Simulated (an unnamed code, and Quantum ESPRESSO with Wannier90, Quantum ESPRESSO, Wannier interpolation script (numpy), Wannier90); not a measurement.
## NbIr in the unnamed code and in Quantum ESPRESSO with Wannier90

Aim: run one cell of NbIr through two programs and see how far the Hall conductivities agree.

Main program and level: unnamed code, and Quantum ESPRESSO with Wannier90; PBE, plane waves, spinors with spin–orbit coupling; Wannier interpolation.

This is a report of a sequence of runs, with most program output left out.

## 1. Set-up

It takes space group P4/mmm (No. 123, tetragonal). The conventional cell has a = 2.850 Å, b = 2.850 Å, c = 3.861 Å, α = 90.00°, β = 90.00°, γ = 90.00°. Nearest to Nb lie 8 Ir at 2.79 Å and 4 Nb at 2.85 Å. Nearest to Ir lie 8 Nb at 2.79 Å and 4 Ir at 2.85 Å. Farther neighbours are not listed.

The cell is taken from the Crystallography Open Database. 

## 2. SCF on spinors, the unnamed code

Without spin–orbit coupling the spin Hall conductivity of a non-magnetic crystal vanishes, so the run uses two-component states. It also sets the energy scale for the windows of the Wannier step. A path through the zone is solved too, as a test for the model.

The input, input.yaml:

```yaml
crystal:
  lattice:
    - [2.850347435, 0.0, 0.0]
    - [0.0, 2.850347435, 0.0]
    - [0.0, 0.0, 3.861]
  atoms:
    - { symbol: Nb, position: [0.5, 0.5, 0.5] }
    - { symbol: Ir, position: [0.0, 0.0, 0.0] }
kpoints:
  mp_grid: { grid: [7, 7, 6] }
  band_path:
    path:
      - [0.0, 0.0, 0.0]
      - [0.0, 0.5, 0.0]
      - [0.5, 0.5, 0.0]
      - [0.0, 0.0, 0.0]
      - [0.0, 0.0, 0.5]
      - [0.0, 0.5, 0.5]
    npoints: 15
scf:
  occupations: { method: fermi_dirac, width: 0.05 }
  n_extra_bands: 24
  max_iter: 120
hamiltonian:
  xc: pbe
  pseudopotentials: { kind: nc_fr }
magnetization:
  noncollinear: true
  spin_orbit: true
basis:
  ecutwfc: 890.0
output:
  write_bands: true
  eigenvalues: true
checkpoint:
  write: ck
```

On the command line:

```
dft run input.yaml --threads 2 --pin off --max-ram 6144MiB --backend cpu --events-out ev --progress --plain --runs-dir out
```

The job ended after 39 s (2 threads of Arm Neoverse V2, shared host; peak memory 0.57 GiB; 78 s of CPU time).

Read from the output:

```yaml
fermi_energy: 22.03 eV
```

The run, held to time reversal, converged; its Fermi energy lies at 22.03 eV on this program's zero.

The cutoff lies under the one recommended for these potentials, to save time; total energies need not be converged at it.

## 3. Wannier functions

The dense sums are done on a tight-binding model made from this coarse mesh. The frozen window covers the Fermi energy, where the model has to be best; the outer window reaches high to give the trial orbitals states to project on.

Trial orbitals: Nb 5s, Nb 5p, Nb 4d, Ir 6s, Ir 6p and Ir 5d (36 spinor functions). The windows are counted from the Fermi energy of the run before: outer to 39.7 eV above it, frozen to 3.0 eV.

input.yaml, the sections that differ from step 2:

```yaml
kpoints:
  mp_grid: { grid: [7, 7, 6] }
checkpoint:
  read: ck
  post_process_only: true
output:
  wannier:
    kmesh: [5, 5, 4]
    projections:
      - { species: Nb, l: s, shell: 5 }
      - { species: Nb, l: p, shell: 5 }
      - { species: Nb, l: d, shell: 4 }
      - { species: Ir, l: s, shell: 6 }
      - { species: Ir, l: p, shell: 6 }
      - { species: Ir, l: d, shell: 5 }
    seedname: w
    disentanglement: { window: [13.37, 61.74], frozen_window: [13.37, 25.03] }
# crystal, scf, hamiltonian, magnetization, basis: as in step 2
```

Elapsed: 1.9 min, on 2 threads; peak memory 1.2 GiB; 3.7 min of CPU time.

The run wrote the overlaps, projections and energies for the next step.

## 4. Interpolation on dense meshes

The spin Berry curvature peaks sharply where spin–orbit coupling splits states near the Fermi energy, so the sum is repeated on finer meshes, and a temperature smooths the occupation step.

A script picks the subspace from the projections, lowers the spread by a short descent, and takes spin and orbital operators from the orthonormalised projections. Pairs of states closer than 0.02 eV are damped in the spin and orbital sums (the key broadening serves the optics alone). Meshes are rounded to multiples of the Wannier mesh, and the results are averaged over the point group, which imposes its zeros and equalities. The tops of the windows are set anew from the energies on the Wannier mesh. The key l_leaves_out drops the listed p shells from the orbital operator. 

The input, berry.in:

```
seed = w
model = projections
fermi_energy = 22.03122
temperature = 300
threads = 2
electrons = 14
meshes = 20 20 16  40 40 32  60 60 48
reduce_mesh = true
outer_window = 13.37 60.63
frozen_window = 13.37 25.03
subspace_iterations = 15
spread_steps = 150
start = atomic
l_leaves_out = 2 5  # p shells of the metals
broadening = 0.1
bands_file = bands.tsv
path = 0 0 0  0 0.5 0  0.5 0.5 0  0 0 0  0 0 0.5  0 0.5 0.5
check_window = 1.5
```

On the command line:

```
python berry.py berry.in
```

Run time: 68 s. Hardware: 2 threads; peak memory 0.45 GiB.

The model follows the run's bands within 1.5 eV of the Fermi energy to 33 meV r.m.s. and 176 meV at worst, inside the 50 and 400 meV that were set as limits.

On the meshes from coarse to fine the spin Hall component z:xy at 300 K reads 198, 244 and 192 (hbar/e) S/cm. The last step changes it by about 27 %, so the sum is not converged.

T = 300 K, mesh [60, 60, 48]. The spin Hall conductivity by shift of the Fermi energy, zero at the neutral filling; values in (hbar/e) S/cm:

```tsv
shift of the Fermi energy (eV)	z:xy	x:yz	y:zx
-1.50	208	590	610
-1.40	192	388	431
-1.30	236	371	491
-1.20	302	406	534
-1.10	196	503	593
-1.00	-12.5	541	623
-0.90	-69.6	545	674
-0.80	35.4	497	656
-0.65	21.3	386	419
-0.55	63.2	324	309
-0.45	103	334	308
-0.35	192	362	315
-0.25	257	368	315
-0.15	267	345	281
-0.05	205	271	171
0.00	192	229	115
0.05	141	189	68.1
0.15	-6	175	-9.8
0.25	-69.7	154	-17.4
0.35	-4.3	108	-10.5
0.45	53.3	77.9	-33.3
0.55	96.2	36.8	-50.7
0.65	116	46.1	-42.6
0.80	122	74.2	-0.9
0.90	120	95.1	32.5
1.00	118	136	71.4
1.10	128	173	118
1.20	129	229	175
1.30	80.7	294	285
1.40	241	320	346
1.50	464	250	249
```

## 5. Self-consistent run, Quantum ESPRESSO

The second program starts from the same cell.

The input, scf.in:

```
&control
  calculation = 'scf', prefix = 'w', outdir = './tmp', pseudo_dir = './pseudo'
/
&system
  ibrav = 0, nat = 2, ntyp = 2
  ecutwfc = 70
  occupations = 'smearing', smearing = 'fd', degauss = 0.003675
  nbnd = 55
  noncolin = .true., lspinorb = .true.
/
&electrons
  conv_thr = 1e-09, mixing_beta = 0.4, mixing_mode = 'plain', electron_maxstep = 100
/
CELL_PARAMETERS angstrom
 2.85034744 0.00000000 0.00000000
 0.00000000 2.85034744 0.00000000
 0.00000000 0.00000000 3.86100000
ATOMIC_SPECIES
 Nb 1.0 Nb.upf
 Ir 1.0 Ir.upf
ATOMIC_POSITIONS crystal
 Nb 0.50000000 0.50000000 0.50000000
 Ir 0.00000000 0.00000000 0.00000000
K_POINTS automatic
 7 7 6 0 0 0
```

On the command line:

```
OMP_NUM_THREADS=1 mpirun -n 2 pw.x -nk 2 -in scf.in > scf.out
```

Read from the output:

```
Fermi energy : 22.03 eV
```

The run, held to time reversal, converged; its Fermi energy lies at 22.03 eV on this program's zero.

## 6. Non-self-consistent run

This interface needs every point of a uniform mesh, without symmetry, and many empty states for the outer window.

The input, nscf.in:

```
&control
  calculation = 'nscf', prefix = 'w', outdir = './tmp', pseudo_dir = './pseudo', verbosity = 'low'
/
&system
  ibrav = 0, nat = 2, ntyp = 2
  ecutwfc = 70
  occupations = 'smearing', smearing = 'fd', degauss = 0.003675
  nbnd = 90
  noncolin = .true., lspinorb = .true.
  nosym = .true., noinv = .true.
/
&electrons
  conv_thr = 1e-09, mixing_beta = 0.4, mixing_mode = 'plain', electron_maxstep = 100, diago_full_acc = .true.
/
CELL_PARAMETERS angstrom
 2.85034744 0.00000000 0.00000000
 0.00000000 2.85034744 0.00000000
 0.00000000 0.00000000 3.86100000
ATOMIC_SPECIES
 Nb 1.0 Nb.upf
 Ir 1.0 Ir.upf
ATOMIC_POSITIONS crystal
 Nb 0.50000000 0.50000000 0.50000000
 Ir 0.00000000 0.00000000 0.00000000
K_POINTS crystal
100
 0.0000000000 0.0000000000 0.0000000000 0.01000000
 0.0000000000 0.0000000000 0.2500000000 0.01000000
 0.0000000000 0.0000000000 0.5000000000 0.01000000
 ... (the rest of the uniform mesh)
```

On the command line:

```
OMP_NUM_THREADS=1 mpirun -n 2 pw.x -nk 2 -in nscf.in > nscf.out
```

## 7. The interface to Wannier90

Overlaps between neighbouring points give spreads and the position operator; the spin matrices serve the spin current.

The input, pw2wan.in:

```
&inputpp
  outdir = './tmp', prefix = 'w', seedname = 'w'
  write_mmn = .true., write_amn = .true., write_spn = .true., spn_formatted = .true.
/
```

On the command line:

```
OMP_NUM_THREADS=1 mpirun -n 2 pw2wannier90.x -in pw2wan.in > pw2wannier90.out
```

## 8. Wannier90

The subspace is chosen for smoothness across the zone with the frozen states kept; with no localisation steps the functions are the projections of the trial orbitals on that subspace.

The input, w.win:

```
num_wann = 36
num_bands = 74
exclude_bands = 1-16
dis_win_max = 63.33
dis_froz_max = 25.03
dis_num_iter = 40
dis_conv_tol = 1e-7
dis_mix_ratio = 0.8
num_iter = 0
conv_tol = 1e-6
conv_window = 4
num_print_cycles = 50
guiding_centres = true
spinors = true
spn_formatted = true
write_u_matrices = true
begin projections
f=0.500000,0.500000,0.500000:s;p;d
f=0.000000,0.000000,0.000000:s;p;d
end projections
begin unit_cell_cart
ang
 2.85034744 0.00000000 0.00000000
 0.00000000 2.85034744 0.00000000
 0.00000000 0.00000000 3.86100000
end unit_cell_cart
begin atoms_frac
Nb 0.50000000 0.50000000 0.50000000
Ir 0.00000000 0.00000000 0.00000000
end atoms_frac
mp_grid = 5 5 4
begin kpoints
 0.0000000000 0.0000000000 0.0000000000
 0.0000000000 0.0000000000 0.2500000000
 0.0000000000 0.0000000000 0.5000000000
 ... (the rest of the uniform mesh)
end kpoints
```

On the command line:

```
OMP_NUM_THREADS=1 mpirun -n 2 wannier90.x w > wannier90.out
```

Wannier90's subspace iteration was stopped at its cap, which is common practice; the check of the interpolation is the first test of the model.

Read from the output:

| Item | Value |
| --- | --- |
| gauge-invariant spread | 33.25 Å² |
| diagonal spread | 0.001461 Å² |
| off-diagonal spread | 23.29 Å² |
| total spread | 56.54 Å² |

Interpolated by postw90 (geninterp) along a path through the zone, the model misses the run's bands near the Fermi energy by 28 meV r.m.s. (176 meV at most).

## 9. Berry-phase sums

The same sums are made on Wannier90's model.

A script takes Wannier90's subspace and gauge as they are, with no iterations of its own, and reads the exact spin matrices. Pairs of states closer than 0.02 eV are damped in the spin and orbital sums (the key broadening serves the optics alone). Meshes are rounded to multiples of the Wannier mesh, and the results are averaged over the point group, which imposes its zeros and equalities. The key l_leaves_out drops the listed p shells from the orbital operator. 

The input, berry.in:

```
seed = w
model = wannier90
reduce_mesh = true
fermi_energy = 22.03203
temperature = 300
threads = 2
electrons = 14
meshes = 20 20 16  40 40 32  60 60 48
outer_window = 13.32 63.33
frozen_window = 13.32 25.03
l_leaves_out = 2 5  # p shells of the metals
broadening = 0.05
```

On the command line:

```
python berry.py berry.in
```

Run time: 48 s. Hardware: 2 threads; peak memory 0.45 GiB; 94 s of CPU time.

The model follows the run's bands within 1.5 eV of the Fermi energy to 28 meV r.m.s. and 176 meV at worst, inside the 50 and 400 meV that were set as limits.

On the meshes from coarse to fine the spin Hall component z:xy at 300 K reads 198, 222 and 214 (hbar/e) S/cm. The last step changes it by about 4 %.

## 10. The two chains compared

Potentials: norm-conserving in the unnamed code, norm-conserving in Quantum ESPRESSO (the same PseudoDojo files). Cutoffs 890 and 952.4 eV, self-consistent meshes 7×7×6 and 7×7×6, smearing 0.05 and 0.05 eV.

```tsv
quantity	unnamed code	Quantum ESPRESSO
spin Hall conductivity ((hbar/e) S/cm)	192	214
miss along the path near the Fermi energy, r.m.s. (eV)	0.03308	0.0281
```

The runs together, line y:zx. Table of spin Hall conductivity, y:zx by shift of the Fermi energy, zero at the neutral filling; values in (hbar/e) S/cm:

```tsv
shift of the Fermi energy (eV)	unnamed code	Quantum ESPRESSO
-1.50	610	606
-1.35	445	460
-1.20	534	599
-1.05	613	646
-0.95	641	668
-0.80	656	689
-0.65	419	441
-0.50	306	262
-0.35	315	233
-0.20	306	260
-0.05	171	148
0.00	115	96.7
0.05	68.1	58.1
0.20	-26.2	-20.3
0.35	-10.5	13.3
0.50	-45.9	-13.6
0.65	-42.6	-20.6
0.80	-0.9	23.9
0.95	48.5	79.9
1.05	95.1	135
1.20	175	232
1.35	334	351
1.50	249	349
```

## 11. Size in conductance quanta

The volume an atom is 15.68 Å³, and its cube root, d = 2.50 Å, serves as a length scale. One conductance quantum over that length gives (e²/h)/d = 3.874×10⁻⁵ S / 2.50×10⁻⁸ cm = 1550 S/cm. The computed 214 (ħ/e) × S/cm is 0.14 of that. For a sample with a resistivity of 50 μΩ cm (σ = 2×10⁴ S/cm, a value assumed for the example) the spin Hall angle, θ = (2e/ħ) σ_s/σ, would be 2 × 214/20000 = 2.1 %; authors who leave out the factor 2 quote half of that.

## 12. Summary of results

| Item | Value |
| --- | --- |
| spin Hall conductivity, the unnamed code | 192 (hbar/e) S/cm |
| spin Hall conductivity, Quantum ESPRESSO | 214 (hbar/e) S/cm |

What this shows: The spin Hall conductivities, 192 and 214, differ by 10 % of the larger, which lies inside the last mesh step of the sums (52), so no difference between the programs is shown. In doubt for the unnamed code: the spin Hall value (not converged in the mesh). Over the scan the two curves (y:zx) lie furthest apart at a shift of 1.50 eV (249 against 349), which is 14 % of the larger curve's peak. Both models are summed by one script on like meshes, so this tests the states and the Wannier functions, not the sum. The spin operators differ too: projected for the unnamed code, exact for Quantum ESPRESSO. postw90, at 0 K, on coarse meshes and at the typed Fermi energy, gives a spin Hall component z:xy of 308 on 15×15×12; sums at 0 K on such meshes scatter, so these are rough checks. Only the intrinsic part is computed; wherever there are carriers, scattering adds side-jump and skew parts of either sign.

[Logs and program files are shortened in this print: banners, set-up blocks, solver, clock and traceback lines can be left out without a mark of their own.]

[Logs are printed without paths, hosts, clocks, repeated set-up lines and the standing remarks that a program may print on its own settings, such as how far it seeks lower states.]

[Hosts, paths, dates, database ids (printed as entryN), source tags and the programs' standing remarks are cut or masked in the printed files.]

[Where a cell is said to come from a database of computed structures, the database is the Materials Project.]

[Lattice constants of own cells that a recipe calls measured were typed without a cited source.]

[This study's Quantum ESPRESSO runs used version 7.5.]
